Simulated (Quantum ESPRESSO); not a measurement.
# Nd2O3: which magnetic order is lowest, part 2 of 2

Does Nd2O3 prefer parallel or opposed moments, or none?

Quantum ESPRESSO 7.5; PBE with U = 3.6 eV on Nd f (atomic projectors); plane waves with SSSP 1.3 efficiency PBE potentials, no spin-orbit coupling.

So far, absolute magnetization (μB): step 2 (run 1, typed as ferro ++) 6.37.

## (3) Start 2: antiferro +−

pw.in

```
&CONTROL
  calculation = 'scf'
  prefix = 'pwscf'
  outdir = './tmp'
  pseudo_dir = './pseudo'
  disk_io = 'nowf'
/
&SYSTEM
  ibrav = 0
  nat = 5
  ntyp = 3
  ecutwfc = 55
  ecutrho = 440
  nbnd = 32
  occupations = 'smearing'
  smearing = 'fd'
  degauss = 0.00734986
  nspin = 2
  starting_magnetization(1) = 0.2143
  starting_magnetization(2) = -0.2143
  starting_magnetization(3) = 0
/
&ELECTRONS
  conv_thr = 1d-08
  electron_maxstep = 150
  mixing_beta = 0.3
/
ATOMIC_SPECIES
Nd1   144.2420 Nd.paw.z_14.atompaw.wentzcovitch.v1.2.upf
Nd2   144.2420 Nd.paw.z_14.atompaw.wentzcovitch.v1.2.upf
O      15.9990 O.pbe-n-kjpaw_psl.0.1.UPF
CELL_PARAMETERS angstrom
   3.8471623259    0.0000000000    0.0000000000
  -1.9235811630    3.3317403067    0.0000000000
   0.0000000000    0.0000000000    6.0204154300
ATOMIC_POSITIONS crystal
Nd1     0.6666666700    0.3333333300    0.7521399400
Nd2     0.3333333300    0.6666666700    0.2478600600
O       0.6666666700    0.3333333300    0.3548371600
O       0.3333333300    0.6666666700    0.6451628400
O       0.0000000000    0.0000000000    0.0000000000
K_POINTS automatic
6 6 6 0 0 0
HUBBARD {atomic}
U Nd1-4f 3.6000
U Nd2-4f 3.6000
```

Started as:

```sh
$ OMP_NUM_THREADS=1 mpirun -n 4 pw.x -nk 4 -in pw.in > pw.out
```

Output:

```text
[banner, memory and clock lines left out]
Program PWSCF v.7.5 starts

     file Nd.paw.z_14.atompaw.wentzcovitch.v1.2.upf: wavefunction(s)  6S 0P 5D 0D 0F renormalized
     file Nd.paw.z_14.atompaw.wentzcovitch.v1.2.upf: wavefunction(s)  6S 0P 5D 0D 0F renormalized
     file O.pbe-n-kjpaw_psl.0.1.UPF: wavefunction(s)  2P renormalized
     Message from routine setup:
     using ibrav=0 with symmetry is DISCOURAGED, use correct ibrav instead

     bravais-lattice index     =            0
     lattice parameter (alat)  =       7.2701  a.u.
     unit-cell volume          =     520.7565 (a.u.)^3
     number of atoms/cell      =            5
     number of atomic types    =            3
     number of electrons       =        46.00
     number of Kohn-Sham states=           32
     kinetic-energy cutoff     =      55.0000  Ry
     charge density cutoff     =     440.0000  Ry
     scf convergence threshold =      1.0E-08
     mixing beta               =       0.3000
     number of iterations used =            8  plain     mixing
     Exchange-correlation= SLA  PW   PBX  PBC
                           (   1   4   3   4   0   0   0)
     Hubbard projectors: atomic
     Hubbard parameters of DFT+U (Dudarev formulation) in eV:
     U(Nd1-4f) =  3.6000
     U(Nd2-4f) =  3.6000

     Internal variables: lda_plus_u =T, lda_plus_u_kind = 0

     Internal variables: orbital_resolved =F, hub_pot_fix =F, apply_U = F

     celldm(1)=   7.270083  celldm(2)=   0.000000  celldm(3)=   0.000000
     celldm(4)=   0.000000  celldm(5)=   0.000000  celldm(6)=   0.000000

     crystal axes: (cart. coord. in units of alat)
               a(1) = (   1.000000   0.000000   0.000000 )
               a(2) = (  -0.500000   0.866025   0.000000 )
               a(3) = (   0.000000   0.000000   1.564898 )

     reciprocal axes: (cart. coord. in units 2 pi/alat)
               b(1) = (  1.000000  0.577350 -0.000000 )
               b(2) = (  0.000000  1.154701  0.000000 )
               b(3) = (  0.000000 -0.000000  0.639019 )

     PseudoPot. # 1 for Nd read from file:
     Nd.paw.z_14.atompaw.wentzcovitch.v1.2.upf
     Pseudo is Projector augmented-wave + core cor, Zval = 14.0

     PseudoPot. # 2 for Nd read from file:
     Nd.paw.z_14.atompaw.wentzcovitch.v1.2.upf
     Pseudo is Projector augmented-wave + core cor, Zval = 14.0

     PseudoPot. # 3 for O  read from file:
     O.pbe-n-kjpaw_psl.0.1.UPF
     Pseudo is Projector augmented-wave + core cor, Zval =  6.0

     atomic species   valence    mass     pseudopotential
     Nd1              14.00   144.24200     Nd( 1.00)
     Nd2              14.00   144.24200     Nd( 1.00)
     O                 6.00    15.99900     O ( 1.00)

     Starting magnetic structure
     atomic species   magnetization
     Nd1             0.214
     Nd2            -0.214
     O               0.000

      6 Sym. Ops. (no inversion) found

   Cartesian axes

     site n.     atom                  positions (alat units)
         1        Nd1    tau(   1) = (   0.5000000   0.2886751   1.1770221  )
         2        Nd2    tau(   2) = (  -0.0000000   0.5773503   0.3878756  )
         3        O      tau(   3) = (   0.5000000   0.2886751   0.5552839  )
         4        O      tau(   4) = (  -0.0000000   0.5773503   1.0096138  )
         5        O      tau(   5) = (   0.0000000   0.0000000   0.0000000  )

     number of k points=    34  Fermi-Dirac smearing, width (Ry)=  0.0073
                       cart. coord. in units 2pi/alat
        k(    1) = (   0.0000000   0.0000000   0.0000000), wk =   0.0046296
        k(    2) = (   0.0000000   0.0000000   0.1065032), wk =   0.0092593
        k(    3) = (   0.0000000   0.0000000   0.2130065), wk =   0.0092593
        k(    4) = (   0.0000000   0.0000000  -0.3195097), wk =   0.0046296
        k(    5) = (   0.0000000   0.1924501   0.0000000), wk =   0.0277778
        [... 29 further k-points ...]

     Dense  grid:    81177 G-vectors     FFT dimensions: (  50,  50,  75)

     Smooth grid:    28721 G-vectors     FFT dimensions: (  36,  36,  54)

     Generating pointlists ...
     new r_m :   0.2480 (alat units)  1.8027 (a.u.) for type    1
     new r_m :   0.2480 (alat units)  1.8027 (a.u.) for type    2
     new r_m :   0.2480 (alat units)  1.8027 (a.u.) for type    3

     Initial potential from superposition of free atoms

     starting charge      45.9876, renormalised to      46.0000

     STARTING HUBBARD OCCUPATIONS:

     =================== HUBBARD OCCUPATIONS ===================
     ------------------------ ATOM    1 ------------------------
     Tr[ns(  1)] (up, down, total) =   3.00000  0.00000  3.00000
     Atomic magnetic moment for atom   1 =   3.00000
     [... lines left out ...]
     ------------------------ ATOM    2 ------------------------
     Tr[ns(  2)] (up, down, total) =   0.00000  3.00000  3.00000
     Atomic magnetic moment for atom   2 =  -3.00000
     [... lines left out ...]
     Number of occupied Hubbard levels =    6.0000

     Atomic wfc used for Hubbard projectors are NOT orthogonalized

     Starting wfcs are   76 randomized atomic wfcs
     Checking if some PAW data can be deallocated...

     Self-consistent Calculation

     iteration #  1     ecut=    55.00 Ry     beta= 0.30
     Davidson diagonalization with overlap
     ethr =  1.00E-02,  avg # of iterations =  1.8

     =================== HUBBARD OCCUPATIONS ===================
     ------------------------ ATOM    1 ------------------------
     Tr[ns(  1)] (up, down, total) =   3.50375  0.08552  3.58928
     Atomic magnetic moment for atom   1 =   3.41823
     [... lines left out ...]
     ------------------------ ATOM    2 ------------------------
     Tr[ns(  2)] (up, down, total) =   0.08528  2.57266  2.65793
     Atomic magnetic moment for atom   2 =  -2.48738
     [... lines left out ...]
     Number of occupied Hubbard levels =    6.2472

     total energy              =   -1199.43771403 Ry
     estimated scf accuracy    <       2.07638476 Ry

     total magnetization       =     0.95 Bohr mag/cell
     absolute magnetization    =     6.10 Bohr mag/cell

     iteration #  2     ecut=    55.00 Ry     beta= 0.30
     Davidson diagonalization with overlap
     ethr =  4.51E-03,  avg # of iterations =  4.1

     total energy              =   -1199.03335138 Ry
     estimated scf accuracy    <      20.24994368 Ry

     total magnetization       =    -6.11 Bohr mag/cell
     absolute magnetization    =     7.28 Bohr mag/cell

     [... further iterations left out ...]

     iteration # 59     ecut=    55.00 Ry     beta= 0.30
     Davidson diagonalization with overlap
     ethr =  1.14E-10,  avg # of iterations =  4.1

     total energy              =   -1200.46839411 Ry
     estimated scf accuracy    <       0.00000002 Ry

     total magnetization       =    -0.00 Bohr mag/cell
     absolute magnetization    =     6.13 Bohr mag/cell

     iteration # 60     ecut=    55.00 Ry     beta= 0.30
     Davidson diagonalization with overlap
     ethr =  3.52E-11,  avg # of iterations =  2.0

     Magnetic moment per site  (integrated on atomic sphere of radius R)
     atom   1 (R=0.248)  charge=  9.3784  magn=  2.8700
     atom   2 (R=0.248)  charge=  9.3806  magn= -2.8724
     atom   3 (R=0.248)  charge=  6.1919  magn=  0.0163
     atom   4 (R=0.248)  charge=  6.1935  magn= -0.0157
     atom   5 (R=0.248)  charge=  6.0203  magn=  0.0055

     End of self-consistent calculation

     =================== HUBBARD OCCUPATIONS ===================
     ------------------------ ATOM    1 ------------------------
     Tr[ns(  1)] (up, down, total) =   3.10007  0.12243  3.22249
     Atomic magnetic moment for atom   1 =   2.97764
     [... lines left out ...]
     ------------------------ ATOM    2 ------------------------
     Tr[ns(  2)] (up, down, total) =   0.12218  3.10979  3.23197
     Atomic magnetic moment for atom   2 =  -2.98761
     [... lines left out ...]
     Number of occupied Hubbard levels =    6.4545

     [... lines left out ...]
     the Fermi energy is    12.3102 ev

!    total energy              =   -1200.46839412 Ry
     total all-electron energy =     -1527.009071 Ry
     estimated scf accuracy    <          6.2E-09 Ry
     smearing contrib. (-TS)   =      -0.00000003 Ry
     internal energy E=F+TS    =   -1200.46839410 Ry

     The total energy is F=E-TS. E is the sum of the following terms:
     one-electron contribution =     -49.63308175 Ry
     hartree contribution      =      64.96727027 Ry
     xc contribution           =     -50.86893092 Ry
     ewald contribution        =    -276.93813444 Ry
     Hubbard energy            =       0.06033603 Ry
     one-center paw contrib.   =    -888.05585329 Ry

     total magnetization       =    -0.00 Bohr mag/cell
     absolute magnetization    =     6.13 Bohr mag/cell

     convergence has been achieved in  60 iterations
```

Wall time 8.5 min (4 MPI ranks of Arm Neoverse V1, shared host); peak memory 1.3 GiB; 34 min of CPU time.

Spin moment in the atom's sphere by atom:

```
atom  spin moment in the atom's sphere (μB)
 Nd1                                   2.87
 Nd2                                  -2.87
  O3                                   0.02
  O4                                  -0.02
  O5                                   0.01
```

Numbers from this step:

```
smearing term TS       : 3.44e-7 eV
magnetization          : 0 μB
absolute magnetization : 6.13 μB
final state            : antiferromagnetic
```

## (4) Run 3, typed as no spin polarisation

pw.in

```
&CONTROL
  calculation = 'scf'
  prefix = 'pwscf'
  outdir = './tmp'
  pseudo_dir = './pseudo'
  disk_io = 'nowf'
/
&SYSTEM
  ibrav = 0
  nat = 5
  ntyp = 2
  ecutwfc = 55
  ecutrho = 440
  nbnd = 32
  occupations = 'smearing'
  smearing = 'fd'
  degauss = 0.00734986
/
&ELECTRONS
  conv_thr = 1d-08
  electron_maxstep = 150
  mixing_beta = 0.3
/
ATOMIC_SPECIES
Nd    144.2420 Nd.paw.z_14.atompaw.wentzcovitch.v1.2.upf
O      15.9990 O.pbe-n-kjpaw_psl.0.1.UPF
CELL_PARAMETERS angstrom
   3.8471623259    0.0000000000    0.0000000000
  -1.9235811630    3.3317403067    0.0000000000
   0.0000000000    0.0000000000    6.0204154300
ATOMIC_POSITIONS crystal
Nd      0.6666666700    0.3333333300    0.7521399400
Nd      0.3333333300    0.6666666700    0.2478600600
O       0.6666666700    0.3333333300    0.3548371600
O       0.3333333300    0.6666666700    0.6451628400
O       0.0000000000    0.0000000000    0.0000000000
K_POINTS automatic
6 6 6 0 0 0
HUBBARD {atomic}
U Nd-4f 3.6000
```

Output:

```text
     [... lines left out ...]
Program PWSCF v.7.5 starts
     [... lines left out ...]
     number of atoms/cell      =            5
     [... lines left out ...]
     number of electrons       =        46.00
     number of Kohn-Sham states=           32
     kinetic-energy cutoff     =      55.0000  Ry
     charge density cutoff     =     440.0000  Ry
     scf convergence threshold =      1.0E-08
     [... lines left out ...]
     12 Sym. Ops., with inversion, found
     [... lines left out ...]
     number of k points=    34  Fermi-Dirac smearing, width (Ry)=  0.0073
     [... lines left out ...]
     iteration # 55     ecut=    55.00 Ry     beta= 0.30
     [... lines left out ...]
     Tr[ns(  1)] =   3.27914
     [... lines left out ...]
     Tr[ns(  2)] =   3.27914
     [... lines left out ...]
     the Fermi energy is    12.6632 ev
!    total energy              =   -1199.84480196 Ry
     [... lines left out ...]
     estimated scf accuracy    <          2.2E-09 Ry
     smearing contrib. (-TS)   =      -0.03678240 Ry
     [... lines left out ...]
     convergence has been achieved in  55 iterations
```

It took 3.7 min on 4 MPI ranks; peak memory 1.2 GiB.

Numbers from this step:

| Property | Result |
| --- | --- |
| smearing term TS | 0.5005 eV |
| final state | non-magnetic (no spin polarisation) |

## (5) What a mistake does

As a test, an input with a fault in it is run.

Changes to pw.in since step 4:

```diff
@@ -13,6 +13,8 @@
   ecutrho = 440
-  nbnd = 32
+  nbnd = 35
   occupations = 'smearing'
   smearing = 'fd'
-  degauss = 0.00734986
+  nspin = 2
+  starting_magnetization(1) = 0.2143
+  starting_magnetization(2) = 0
 /
@@ -20,3 +22,3 @@
   conv_thr = 1d-08
-  electron_maxstep = 150
+  electron_maxstep = 50
   mixing_beta = 0.3
```

Output:

```text
     [... lines left out ...]
Program PWSCF v.7.5 starts
     Error in routine  set_occupations (1):
      smearing requires a value for gaussian broadening (degauss)
 %%%%%%%%%%%%%%%%%%%%%%%%%%%%%%%%%%%%%%%%%%%%%%%%%%%%%%%%%%%%%%%%%%%%%%%%%%%%%%
     stopping ...
```

The job ended after 0.5 s (4 MPI ranks; peak memory 0.05 GiB).

The input was rejected at the start.

The program's message: “set_occupations (1): smearing requires a value for gaussian broadening (degauss)”

The fault put into the input: smearing without a width.

## (6) The states side by side

An order is kept where moments of 0.15 μB or more survive with the typed signs; meshes match where a doubled cell samples the same k points as the first cell.

Orders:

```
               start        final state  typed order kept  energy over the lowest (meV a seeded atom)  largest site moment (μB)  net moment (μB a cell of the first run)  mesh matched  CPU time (s)
            ferro ++      ferromagnetic               yes                                        1290                     2.897                                        6           yes          1433
        antiferro +-  antiferromagnetic               yes                                           0                     2.872                                        0           yes          2028
no spin polarisation       non-magnetic                 -                                        4242                         0                                        0           yes         884.5
```

## (7) Fillings of the first corrected shells

```
       start  type  spin                         occupation numbers
    ferro ++    Nd    up  0.025 0.025 0.047 0.531 0.531 0.996 0.999
    ferro ++    Nd  down  0.011 0.013 0.013 0.013 0.016 0.016 0.036
    ferro ++    Nd    up  0.025 0.025 0.047 0.531 0.531 0.996 0.999
    ferro ++    Nd  down  0.011 0.013 0.013 0.013 0.016 0.016 0.036
antiferro +-   Nd1    up  0.019 0.019 0.020 0.045 0.998 0.999 0.999
antiferro +-   Nd1  down  0.011 0.014 0.014 0.016 0.016 0.016 0.037
antiferro +-   Nd2    up  0.012 0.012 0.012 0.014 0.017 0.017 0.037
antiferro +-   Nd2  down  0.015 0.023 0.023 0.052 0.998 0.998 1.000
```

## (8) What came out

| Quantity | Value |
| --- | --- |
| moments, largest by run | 2.90, 2.87, 0 μB |
| spread of the energies of the runs with moments | 1290 meV a seeded atom |

In words: Under a U these runs seem to end in unlike orbital states: the fillings of their corrected shells differ, or their energies lie too far apart for exchange alone. The differences are then no exchange energies, and the ranking says little of the magnetic order. Seeding all runs from one set of occupation matrices is the usual remedy. Open 4f shells have many stationary orbital fillings, so the state need not be the lowest, and spin-only moments miss the orbital part. Energies are free energies at an electronic temperature of 1160 K, which lowers moments and differences where the moments are itinerant.

[Logs and program files are shortened in this print: banners, set-up blocks, solver, clock and traceback lines can be left out without a mark of their own.]

[Logs are printed without paths, hosts, clocks, repeated set-up lines and the standing remarks that a program may print on its own settings, such as how far it seeks lower states.]

[Hosts, paths, dates, database ids (printed as entryN), source tags and the programs' standing remarks are cut or masked in the printed files.]

[Where a cell is said to come from a database of computed structures, the database is the Materials Project.]
